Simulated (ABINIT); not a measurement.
# A GW chain in ABINIT: RbCl (Pm-3m), part 3 of 3

How does a plane-wave GW calculation on RbCl (Pm-3m) run from the first input to the gap?

ABINIT 10.8.3; LDA and many-body steps on it, plane waves. Known limits of the many-body steps: not at the basis limit; no spin-orbit coupling; coarse k mesh.

So far. Step 4 (Empty states on the mesh, 2×2×2 mesh, 52 bands): On this mesh the gap is 4.523 eV. Step 5 (Screening, 2×2×2 mesh, 48 bands, screening to 106.1 eV): Local fields lower ε∞ by 14 %. On a Γ-centred mesh this coarse the value itself is usually too large, while a short band sum pulls it down.

## 6. Self-energy, 2×2×2 mesh, 48 bands, screening to 106.1 eV

The self-energy is evaluated for the states that the input lists, and the levels follow from it, in one-shot runs by the linearised quasiparticle equation.

This step: G0W0 on LDA, plane waves, norm-conserving pseudopotentials.

Contents of run.abi:

```
acell 3*1.0 Angstrom
rprim 
  3.935970510000 0.000000000000 0.000000000000
  0.000000000000 3.935970510000 0.000000000000
  0.000000000000 0.000000000000 3.935970510000
ntypat 2
znucl 37 17
natom 2
typat 1 2
xred 
  0.000000000000 0.000000000000 0.000000000000
  0.500000000000 0.500000000000 0.500000000000
pp_dirpath "pseudos"
pseudos "Rb.upf, Cl.upf"
ecut 24
ngkpt 2 2 2
nshiftk 1
shiftk 0 0 0
kptopt 1
chksymbreak 0
istwfk *1
occopt 1
irdwfk 1
optdriver 4
nband 48
gwcalctyp 0
ecutsigx 24
symsigma 1
nkptgw 2
kptgw 
  0.5000000000 0.5000000000 0.0000000000
  0.0000000000 0.0000000000 0.0000000000
bdgw 
  6 10
  6 11
ecuteps 3.9
irdscr 1
ppmodel 1
indata_prefix "in"
outdata_prefix "out"
tmpdata_prefix "tmp"
```

Launch:

```
$ OMP_NUM_THREADS=1 mpirun -n 4 abinit run.abi > log
```

Numbers of over 12 decimals in the logs are rounded to 6 here.

Log:

```text
.Version 10.8.3 of ABINIT. v10.8.2 released Aug 2026.

 Symmetries : space group Pm -3 m (#221); Bravais cP (primitive cubic)
[... echo of the input left out ...]
== DATASET  1 ==================================================================
-   mpi_nproc: 4, omp_nthreads: 1 (-1 if OMP is not activated)

--- !DatasetInfo
iteration_state: {dtset: 1, }
dimensions: {natom: 2, nkpt: 4, mband: 48, nsppol: 1, nspinor: 1, nspden: 1, mpw: 2360, }
cutoff_energies: {ecut:  24.0, pawecutdg:  -1.0, }
electrons: {nelect:   1.60000000E+01, charge:   0.00000000E+00, occopt:   1.00000000E+00, tsmear:   1.00000000E-02, }

 SIGMA: Calculation of the GW corrections

 Based on a program developped by R.W. Godby, V. Olevano, G. Onida, and L. Reining.
 Incorporated in ABINIT by V. Olevano, G.-M. Rignanese, and M. Torrent.
.Using double precision arithmetic ; gwpc =  8

[... cell and pseudopotentials left out ...]
--------------------------------------------------------------------------------

 ==== K-mesh for the wavefunctions ====
 Number of points in the irreducible wedge :     4
[... list of points left out ...]
 Together with 48 symmetry operations and time-reversal symmetry
 yields     8 points in the full Brillouin Zone.

 ==== Q-mesh for screening function ====
 Number of points in the irreducible wedge :     4
[... list of points left out ...]
 Together with 48 symmetry operations and time-reversal symmetry
 yields     8 points in the full Brillouin Zone.

 vcoul_init : cutoff-mode = AUXILIARY_FUNCTION
 q-points for optical limit:   1
     1)      0.000010    0.000020    0.000030
 setmesh: FFT mesh size selected  =    36x   36x   36
          total number of points  =        46656

 Number of electrons calculated from density =   16.0000; Expected =   16.0000
 average of density, n =  0.038884
 r_s =    1.8311
 omega_plasma =   19.0213 [eV]

 === KS Band Gaps ===
  >>>> For spin  1
   Minimum direct gap =   4.6201 [eV], located at k-point      :   0.0000  0.0000  0.0000
   Fundamental gap    =   4.5235 [eV], Top of valence bands at :   0.5000  0.5000  0.0000
                                       Bottom of conduction at :   0.0000  0.0000  0.0000
 SIGMA fundamental parameters:
 PLASMON POLE MODEL  1
 number of plane-waves for SigmaX                 2325
 number of plane-waves for SigmaC and W            147
 number of plane-waves for wavefunctions          2325
 number of bands                                    48
 number of independent spin polarizations            1
 number of spinorial components                      1
 number of k-points in IBZ                           4
 number of q-points in IBZ                           4
 number of symmetry operations                      48
 number of k-points in BZ                            8
 number of q-points in BZ                            8
 number of frequencies for dSigma/dE                 9
 frequency step for dSigma/dE [eV]                0.25
 number of omega for Sigma on real axis              0
 max omega for Sigma on real axis  [eV]           0.00
 zcut for avoiding poles [eV]                     0.10

 EPSILON^-1 parameters (SCR file):
 dimension of the eps^-1 matrix on file            147
 dimension of the eps^-1 matrix used               147
 number of plane-waves for wavefunctions          2325
 number of bands                                    48
 number of q-points in IBZ                           4
 number of frequencies                               2
 number of real frequencies                          1
 number of imag frequencies                          1

 matrix elements of self-energy operator (all in [eV])

 Perturbative Calculation

--- !SelfEnergy_ee
iteration_state: {dtset: 1, }
kpoint     : [   0.500,    0.500,    0.000, ]
spin       : 1
KS_gap     :    5.838
QP_gap     :    8.713
Delta_QP_KS:    2.876
data: !SigmaeeData |
     Band     E0 <VxcDFT>   SigX SigC(E0)      Z dSigC/dE  Sig(E)    E-E0       E
        6  -1.325 -13.412 -17.767   2.692   0.802  -0.247 -14.745  -1.334  -2.658
        7  -1.325 -13.412 -17.767   2.692   0.802  -0.247 -14.745  -1.334  -2.658
        8  -0.461 -14.135 -18.527   2.763   0.801  -0.248 -15.440  -1.305  -1.766
        9   5.377  -8.187  -3.322  -3.034   0.858  -0.166  -6.616   1.570   6.947
       10   6.177  -8.822  -3.834  -3.003   0.856  -0.168  -7.122   1.700   7.877

--- !SelfEnergy_ee
iteration_state: {dtset: 1, }
kpoint     : [   0.000,    0.000,    0.000, ]
spin       : 1
KS_gap     :    4.620
QP_gap     :    7.349
Delta_QP_KS:    2.729
data: !SigmaeeData |
     Band     E0 <VxcDFT>   SigX SigC(E0)      Z dSigC/dE  Sig(E)    E-E0       E
        6  -0.557 -14.071 -18.435   2.742   0.802  -0.247 -15.372  -1.300  -1.858
        7  -0.557 -14.071 -18.435   2.742   0.802  -0.247 -15.372  -1.300  -1.858
        8  -0.557 -14.071 -18.435   2.742   0.802  -0.247 -15.372  -1.300  -1.858
        9   4.063  -8.425  -3.597  -3.158   0.855  -0.169  -6.997   1.429   5.491
       10   5.467  -8.181  -3.334  -2.961   0.858  -0.165  -6.563   1.618   7.085
       11   5.467  -8.181  -3.334  -2.961   0.858  -0.165  -6.563   1.618   7.085

== END DATASET(S) ==============================================================
================================================================================

 -outvars: echo values of variables after computation  --------
           etotal      0.0000000000E+00
            nband          48
             nkpt           4
          spgroup         221
 [... the other variables as echoed above ...]

 Calculation completed.
```

Wall time 2.7 s (4 MPI ranks of Arm Neoverse V2, shared host); peak memory 0.11 GiB.

Numbers from this step:

```yaml
g0w0_gap_on_the_points_computed: 7.257 eV
starting_gap_on_the_mesh: 4.523 eV
k_of_the_valence_top: 0.5, 0.5, 0
k_of_the_conduction_bottom: 0, 0, 0
z_at_the_valence_top: 0.801
z_at_the_conduction_bottom: 0.855
least_direct_g0w0_gap_on_the_computed_points: 7.349 eV
```

The gap on the mesh goes from 4.52 eV to 7.26 eV, a correction of +2.73 eV.

Limits: finite bands, cutoff and mesh; no spin-orbit coupling; coarse k mesh. v1 is the top filled band, c1 the lowest empty one. Levels before and after the correction, in eV, zero at the valence-band top of each column:

|  | conduction bottom | valence top |
| --- | --- | --- |
| Kohn-Sham | 4.52 | 0.00 |
| G0W0 | 7.26 | 0.00 |

|  | level | energy (eV) |
| --- | --- | --- |
| Kohn-Sham | (0.5 0.5 0) v3-v2 | -0.864 |
| Kohn-Sham | (0.5 0.5 0) v1 | 0.000 |
| Kohn-Sham | (0.5 0.5 0) c1 | 5.837 |
| Kohn-Sham | (0.5 0.5 0) c2 | 6.638 |
| Kohn-Sham | Γ v3-v1 | -0.097 |
| Kohn-Sham | Γ c1 | 4.523 |
| Kohn-Sham | Γ c2-c3 | 5.927 |
| G0W0 | (0.5 0.5 0) v3-v2 | -0.892 |
| G0W0 | (0.5 0.5 0) v1 | 0.000 |
| G0W0 | (0.5 0.5 0) c1 | 8.713 |
| G0W0 | (0.5 0.5 0) c2 | 9.643 |
| G0W0 | Γ v3-v1 | -0.092 |
| G0W0 | Γ c1 | 7.257 |
| G0W0 | Γ c2-c3 | 8.851 |

## 7. Where the time went

Times are wall times on 4 MPI ranks of Arm Neoverse V2, shared host, good to a factor of about two.

| step | time | share | memory (GiB) |
| --- | --- | --- | --- |
| ground state | 5.1 s | 23 % | 0.27 |
| bands along the symmetry lines | 7.2 s | 32 % | 0.26 |
| empty states on the mesh | 4.8 s | 22 % | 0.25 |
| screening | 2.4 s | 11 % | 0.09 |
| self-energy | 2.7 s | 12 % | 0.11 |

## 8. What came out

```json
{
 "LDA gap": "4.52 eV, indirect",
 "G0W0 gap on the mesh": "7.26 eV",
 "GW settings": "2×2×2 mesh, 48 bands, screening to 106.1 eV, Godby-Needs plasmon pole",
 "known limits": "not at the basis limit; no spin-orbit coupling; coarse k mesh"
}
```

G0W0 moves the gap on the mesh from 4.52 eV to 7.26 eV (+2.73 eV), with Z of 0.80 and 0.85 at the edges. Local fields lower the RPA ε∞ on this mesh from 3.62 to 3.13; a Γ-centred mesh this coarse tends to raise both, most where the direct gap is narrow, while a short band sum lowers them. Only 2 of the mesh's irreducible points were corrected, so a valley elsewhere could overtake. Bands and cutoff are finite, so the gap is not at the basis limit. The miss can reach some tenths of an eV and take either sign; the mesh is an error of its own. In the G0W0 run levels were corrected at 2 k points alone, so a gap called «on the mesh» is the least over those, and an edge elsewhere would be missed. The 2×2×2 mesh is coarse for this cell, which bears on the long-range parts of exchange and screening. The many-body steps are scalar-relativistic: spin-orbit coupling is not in them.

[Paths, hosts, dates, memory and timing lines, banners, echoed tables and standing remarks are left out of the program output.]

[Logs are printed without paths, hosts, clocks, repeated set-up lines and the standing remarks that a program may print on its own settings, such as how far it seeks lower states.]

[Runs of the session that timed out or met a known fault of the program may be left out.]

[Hosts, paths, dates, database ids (printed as entryN), source tags and the programs' standing remarks are cut or masked in the printed files.]

[G0W0 gaps are taken among the corrected bands and points alone; a level outside them can change the order at an edge.]

[Where the unnamed code stands beside ABINIT at settings called matched, ABINIT's density can come from a denser mesh and the files from another edition; pairs whose starting gaps differed by over 0.03 eV were left out, so agreement reads better than it is.]
